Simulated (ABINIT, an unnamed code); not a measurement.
An input for ABINIT 10.8.3.22 (patched build) (RbBr (Fm-3m)):

```
acell 3*1.0 Angstrom
rprim 
  0.000000000000 3.427000000000 3.427000000000
  3.427000000000 0.000000000000 3.427000000000
  3.427000000000 3.427000000000 -0.000000000000
ntypat 2
znucl 37 35
natom 2
typat 1 2
xred 
  0.000000000000 0.000000000000 0.000000000000
  0.500000000000 0.500000000000 0.500000000000
pp_dirpath "pseudos"
pseudos "Rb.upf, Br.upf"
ecut 19
ngkpt 4 4 4
nshiftk 1
shiftk 0 0 0
kptopt 1
chksymbreak 0
istwfk *1
occopt 1
irdwfk 1
optdriver 3
nband 138
ecuteps 6.5
inclvkb 2
awtr 1
symchi 1
indata_prefix "in"
outdata_prefix "out"
tmpdata_prefix "tmp"
```

The database entry behind the starting cell differs from later determinations by our own check (about 0.5 % short), so it need not match the best structure at ambient conditions.

```sh
abinit run.abi > log
```

Q: How long will it take on 1 MPI rank of Arm Neoverse V2, shared host, and how much memory?

It took 2 min; on shared hardware allow 60 s to 4 min. Peak host memory was 0.57 GiB.

[Paths, hosts, dates, memory and timing lines, banners, echoed tables and standing remarks are left out of the program output.]

[Logs are printed without paths, hosts, clocks, repeated set-up lines and the standing remarks that a program may print on its own settings, such as how far it seeks lower states.]

[Runs of the session that timed out or met a known fault of the program may be left out.]

[Hosts, paths, dates, database ids (printed as entryN), source tags and the programs' standing remarks are cut or masked in the printed files.]

[G0W0 gaps are taken among the corrected bands and points alone; a level outside them can change the order at an edge.]

[Where the unnamed code stands beside ABINIT at settings called matched, ABINIT's density can come from a denser mesh and the files from another edition; pairs whose starting gaps differed by over 0.03 eV were left out, so agreement reads better than it is.]
